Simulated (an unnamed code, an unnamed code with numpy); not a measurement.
# Carriers in MoS2, part 2 of 2

Wanted: the gap, valleys, effective masses and constant-relaxation-time transport of MoS2.

unnamed code; DFT PBEsol, scalar-relativistic, plane waves, PAW; PAW set soft_1.

So far. Step 5 (Band mesh and path): The path shows an indirect gap of 1.00 eV (valence top at T, conduction bottom between Γ and S0). The least direct gap is 1.81 eV. Step 8 (Curvature at the band edges): The refined gap is 0.988 eV, 114 meV under the value on the ground-state mesh, which misses an extremum.

**9. Transport from the interpolated bands**

Boltzmann transport with one relaxation time: doping only moves the chemical potential, and τ drops out of the Seebeck and Hall coefficients.

This step: DFT PBEsol, scalar-relativistic, plane waves, PAW; PAW set soft_1 (unnamed code with numpy post-processing).

Numbers from this step:

| Quantity | Value |
| --- | --- |
| hole density-of-states mass at 300 K | 0.837 m_e, all valleys |
| electron density-of-states mass at 300 K | 2.32 m_e, all valleys; rough where light |
| gap used | 0.988 eV |

Rigid bands, constant relaxation time; rows that the mesh does not resolve are left out; y agrees with x. Transport, by row, the first 40 of 48 rows:

```csv
T (K),"doping (cm^-3, + holes)",mu - E_VBM (eV),S x (uV/K),S z (uV/K),sigma/tau x (1/(Ω m s)),sigma/tau z (1/(Ω m s)),kappa_e/tau x (W/(m K s)),kappa_e/tau z (W/(m K s)),S² sigma/tau x (W/(m K² s)),S² sigma/tau z (W/(m K² s)),"R_H, B along z (cm³/C)",Lorenz number (1e-8 V²/K²),conductivity mass (m_e),minority/majority carriers,mean S with tau ~ 1/DOS (uV/K)
300,-1.00e21,1.136,-78.4,-69.5,3.45e19,4.25e19,2.56e14,2.92e14,2.12e11,2.05e11,-0.00597,2.41,0.758,1.60e-21,-23.8
300,-3.00e20,1.05,-129.9,-129,1.11e19,1.40e19,7.24e13,8.76e13,1.88e11,2.33e11,-0.0201,2.13,0.699,1.50e-19,-85.3
300,-1.00e20,1.002,-205.9,-205.9,3.82e18,4.80e18,2.29e13,2.81e13,1.62e11,2.04e11,-0.0605,1.98,0.679,2.80e-18,-158.1
300,-3.00e19,0.9633,-302.4,-302.6,1.16e18,1.46e18,6.70e12,8.25e12,1.06e11,1.33e11,-0.202,1.91,0.671,4.20e-17,-252
300,-1.00e19,0.9327,-394.8,-395.2,3.88e17,4.87e17,2.21e12,2.73e12,6.05e10,7.61e10,-0.605,1.89,0.669,4.10e-16,-343.5
300,-3.00e18,0.9008,-497.8,-498.1,1.17e17,1.46e17,6.62e11,8.16e11,2.89e10,3.63e10,-2.02,1.88,0.668,4.70e-15,-446.1
300,-1.00e18,0.8722,-592.3,-592.6,3.89e16,4.88e16,2.21e11,2.72e11,1.36e10,1.71e10,-6.05,1.88,0.668,4.30e-14,-540.5
300,-1.00e17,0.8126,-790.6,-790.9,3.89e15,4.88e15,2.20e10,2.72e10,2.43e9,3.05e9,-60.5,1.88,0.668,4.30e-12,-738.7
300,1.00e17,0.1359,669.6,668.3,3.33e15,3.29e15,1.87e10,1.80e10,1.49e9,1.47e9,62.4,1.85,0.85,4.30e-12,621.7
300,1.00e18,0.0759,471.6,470.2,3.33e16,3.29e16,1.87e11,1.80e11,7.40e9,7.28e9,6.24,1.86,0.85,4.20e-14,423.9
300,3.00e18,0.0466,377.8,376.3,9.98e16,9.87e16,5.63e11,5.42e11,1.42e10,1.40e10,2.08,1.86,0.85,4.50e-15,330.6
300,1.00e19,0.0123,276.9,275.2,3.32e17,3.29e17,1.90e12,1.83e12,2.55e10,2.49e10,0.624,1.89,0.852,3.60e-16,231.7
300,3.00e19,-0.0251,190,187.7,9.92e17,9.80e17,5.89e12,5.67e12,3.58e10,3.45e10,0.208,1.96,0.855,2.80e-17,149.1
300,1.00e20,-0.0857,108.7,105.8,3.28e18,3.19e18,2.11e13,2.02e13,3.88e10,3.57e10,0.0626,2.13,0.866,8.10e-19,77
300,3.00e20,-0.1863,57.4,55.6,9.72e18,9.12e18,6.73e13,6.34e13,3.20e10,2.82e10,0.021,2.31,0.888,5.50e-21,35.8
300,1.00e21,-0.4046,27.2,24.6,3.07e19,2.75e19,2.22e14,1.98e14,2.26e10,1.67e10,0.00635,2.41,0.951,3.60e-25,12.8
600,-1.00e21,1.111,-144.2,-132.6,3.31e19,3.84e19,4.17e14,4.73e14,6.87e11,6.76e11,-0.00592,2.08,0.809,2.60e-11,-68.8
600,-3.00e20,1.013,-221.9,-212.6,1.05e19,1.27e19,1.32e14,1.48e14,5.15e11,5.72e11,-0.02,2.04,0.755,5.70e-10,-148.9
600,-1.00e20,0.9443,-307.3,-299.3,3.55e18,4.34e18,4.40e13,4.93e13,3.35e11,3.89e11,-0.0602,2,0.739,6.50e-9,-235.4
600,-3.00e19,0.8776,-407.6,-400.1,1.07e18,1.31e18,1.32e13,1.48e13,1.78e11,2.10e11,-0.201,1.98,0.733,7.90e-8,-336
600,-1.00e19,0.8195,-501.3,-493.9,3.59e17,4.39e17,4.39e12,4.92e12,9.01e10,1.07e11,-0.603,1.97,0.731,7.30e-7,-429.7
600,-3.00e18,0.7567,-604.7,-597.3,1.08e17,1.32e17,1.32e12,1.48e12,3.94e10,4.71e10,-2.01,1.97,0.73,8.20e-6,-533.1
600,-1.00e18,0.6998,-699.1,-691.8,3.59e16,4.40e16,4.45e11,4.98e11,1.75e10,2.10e10,-6.02,2,0.73,7.40e-5,-627.1
600,-1.00e17,0.5811,-883.3,-878.9,3.64e15,4.45e15,1.06e11,1.09e11,2.84e9,3.44e9,-58.7,4.58,0.726,0.0073,-771.9
600,1.00e17,0.3265,744.4,736.5,3.33e15,3.23e15,1.05e11,1.17e11,1.85e9,1.75e9,60.7,5.52,0.861,0.0073,708.1
600,1.00e18,0.2075,563,559.2,3.28e16,3.18e16,3.76e11,3.54e11,1.04e10,9.93e9,6.26,1.89,0.868,7.30e-5,514.2
600,3.00e18,0.1501,468.8,465,9.84e16,9.52e16,1.11e12,1.04e12,2.16e10,2.06e10,2.09,1.86,0.869,8.00e-6,420
600,1.00e19,0.0856,366.1,362.3,3.28e17,3.17e17,3.71e12,3.48e12,4.39e10,4.16e10,0.627,1.87,0.87,6.90e-7,317.9
600,3.00e19,0.0224,274.3,270.4,9.81e17,9.47e17,1.13e13,1.06e13,7.38e10,6.92e10,0.209,1.9,0.872,6.80e-8,227.7
600,1.00e20,-0.0613,179.8,176,3.25e18,3.11e18,3.89e13,3.64e13,1.05e11,9.62e10,0.0628,1.98,0.879,4.10e-9,137.5
600,3.00e20,-0.1747,107.3,104,9.63e18,8.99e18,1.25e14,1.14e14,1.11e11,9.73e10,0.021,2.14,0.898,1.50e-10,72.1
600,1.00e21,-0.3968,57.4,50.8,3.05e19,2.71e19,4.57e14,3.79e14,1.01e11,6.97e10,0.00636,2.44,0.959,6.20e-13,23.1
900,-1.00e21,1.072,-187.5,-178.4,3.03e19,3.42e19,4.71e14,5.34e14,1.07e12,1.09e12,-0.00588,1.73,0.891,1.00e-7,-110.2
900,-3.00e20,0.9536,-278.8,-268.9,9.55e18,1.11e19,1.52e14,1.71e14,7.42e11,8.01e11,-0.0199,1.75,0.841,1.60e-6,-198.7
900,-1.00e20,0.8604,-369,-359.2,3.23e18,3.78e18,5.16e13,5.80e13,4.40e11,4.88e11,-0.0598,1.75,0.825,1.60e-5,-288.6
900,-3.00e19,0.7641,-470.8,-461.1,9.75e17,1.14e18,1.59e13,1.78e13,2.16e11,2.43e11,-0.2,1.78,0.82,1.80e-4,-389.5
900,-1.00e19,0.6782,-562.6,-553.4,3.26e17,3.83e17,6.35e12,6.91e12,1.03e11,1.17e11,-0.595,2.1,0.817,0.0017,-473.7
900,-3.00e18,0.5858,-640.4,-636,1.01e17,1.18e17,5.32e12,5.26e12,4.15e10,4.79e10,-1.86,5.5,0.805,0.018,-476.6
900,-1.00e18,0.5097,-579,-601,4.21e16,4.83e16,9.59e12,9.20e12,1.41e10,1.75e10,-3.58,23.8,-,0.13,-142.1
900,-1.00e17,0.4392,-157.8,-233.9,2.68e16,2.88e16,1.44e13,1.46e13,6.67e8,1.58e9,-0.781,58.7,-,0.78,355.8
```

Mean of the diagonal. Table of Seebeck coefficient by p-type doping:

```csv
p-type doping (cm^-3),300 K (μV/K),600 K (μV/K),900 K (μV/K)
1.0e17,669,742,-19.3
1.0e18,471,562,419
3.0e18,377,468,492
1.0e19,276,365,416
3.0e19,189,273,326
1.0e20,108,179,228
3.0e20,56.8,106,148
1.0e21,26.3,55.2,87.6
```

The density of states has structure finer than the step of the table below, so its rows give means over 0.1 eV, whole bins alone (the curve runs from -1.5 to 2.48 eV). Peaks (eV: height): -1.42: 4.47, 1.78: 6.36, 1.90: 4.96, 2.22: 7.74.

Density of states against energy, zero at the valence-band maximum; means over each step:

energy (eV), density of states (states/eV/cell) and a bar:
```
     -1.4       3.77 ####################
     -1.3       2.89 ###############
     -1.2       2.52 #############
     -1.1       2.13 ###########
     -1.0       2.09 ###########
     -0.9       1.54 ########
     -0.8       1.05 #####
     -0.7       0.83 ####
     -0.6       0.44 ##
     -0.5       0.25 #
     -0.4       0.21 #
     -0.3       0.17 #
     -0.2       0.14 #
     -0.1       0.09 
      0.0       0.02 
      0.1       0.00 
      0.2       0.00 
      0.3       0.00 
      0.4       0.00 
      0.5       0.00 
      0.6       0.00 
      0.7       0.00 
      0.8       0.00 
      0.9       0.00 
      1.0       0.13 #
      1.1       0.44 ##
      1.2       1.00 #####
      1.3       1.57 ########
      1.4       2.02 ###########
      1.5       2.25 ############
      1.6       2.89 ###############
      1.7       4.15 ######################
      1.8       4.35 #######################
      1.9       4.23 ######################
      2.0       3.47 ##################
      2.1       3.18 #################
      2.2       5.74 ##############################
      2.3       4.93 ##########################
      2.4       4.31 #######################
```

The hot, lightly doped rows show conduction by both carriers. Its onset is set by the gap, which a semilocal level does not get right.

Settings: bands on 12×12×12 points, 1081 star functions (5 a point), sums on 88×88×88; no shift of the gap.

The thermal density-of-states mass of electrons, 2.3 mₑ, agrees with 2.1 mₑ from the curvature and the valley count.

**10. Results**

```
gap                                                      : 0.988 eV, indirect
valence-band maximum                                     : T
conduction-band minimum                                  : k = (0, 0.18, -0.18)
electron masses (mₑ)                                     : 0.538, 0.609, 0.792
electron valleys                                         : 6
hole masses (mₑ)                                         : 0.818, 0.847, 0.847
Seebeck coefficient at 300 K, n-type 1e19 cm⁻³ (x, y, z) : -395, -395, -395 µV/K
Seebeck coefficient at 300 K, p-type 1e19 cm⁻³ (x, y, z) : 277, 277, 275 µV/K
```

In words: MoS2 has an indirect gap of 0.99 eV at this level, from T to k = (0, 0.18, -0.18), with conductivity masses of 0.63 mₑ (from the curvature) for electrons and 0.84 mₑ for holes. At 1e20 cm⁻³ and 300 K the power factor over τ is larger for electrons, by a factor of 4.7; equal relaxation times are assumed, which favours heavy bands. At low doping and high temperature, carriers excited across this gap cut the Seebeck coefficient and raise the Lorenz number. Between 1e17 and 1e18 cm⁻³ the Seebeck coefficient of holes falls by 198 µV/K, the (k/e) ln 10 = 198 µV/K a decade of a non-degenerate gas. The Lorenz number goes from 1.85 there (1.86 for one parabolic band at constant τ) to 2.41 at 1e21 cm⁻³, near the degenerate limit of 2.44, in 1e-8 V²/K². Semilocal functionals usually give gaps that are too small, and light masses that are too light along with them. Spin–orbit coupling is left out, which can shift and split bands of the heavier elements. The PAW files were made for PBE, whichever functional acts on the valence electrons. If the crystal is layered, the relaxed spacing and all that follows from it lack the dispersion forces that bind the layers.

Wall times in the study that this comes from, which may hold more runs than are used here (unnamed code, PBEsol, MoS2, 3 atoms, cutoff 420 eV), all on 8 threads of Arm Neoverse V2, shared host:

| run | k-mesh | dense mesh | runs | wall time |
| --- | --- | --- | --- | --- |
| SCF | 6×6×6 | – | 1 | 0.53 s |
| cell relaxation | 9×9×9 | – | 2 | 2.7 to 8.5 s each |
| SCF, dense-mesh levels and bands, from a saved state | 9×9×9 | 12×12×12 | 1 | 3.3 s |
| SCF and states at listed k-points, from a saved state | 9×9×9 | – | 3 | 1.4 to 2.7 s each |

Each time is that of one step. Some steps read the files of earlier runs, which need not all be listed here.

[Launcher and loader lines and one remark on files are left out of these logs.]

[Logs are printed without paths, hosts, clocks, repeated set-up lines and the standing remarks that a program may print on its own settings, such as how far it seeks lower states.]

[Hosts, paths, dates, database ids (printed as entryN), source tags and the programs' standing remarks are cut or masked in the printed files.]
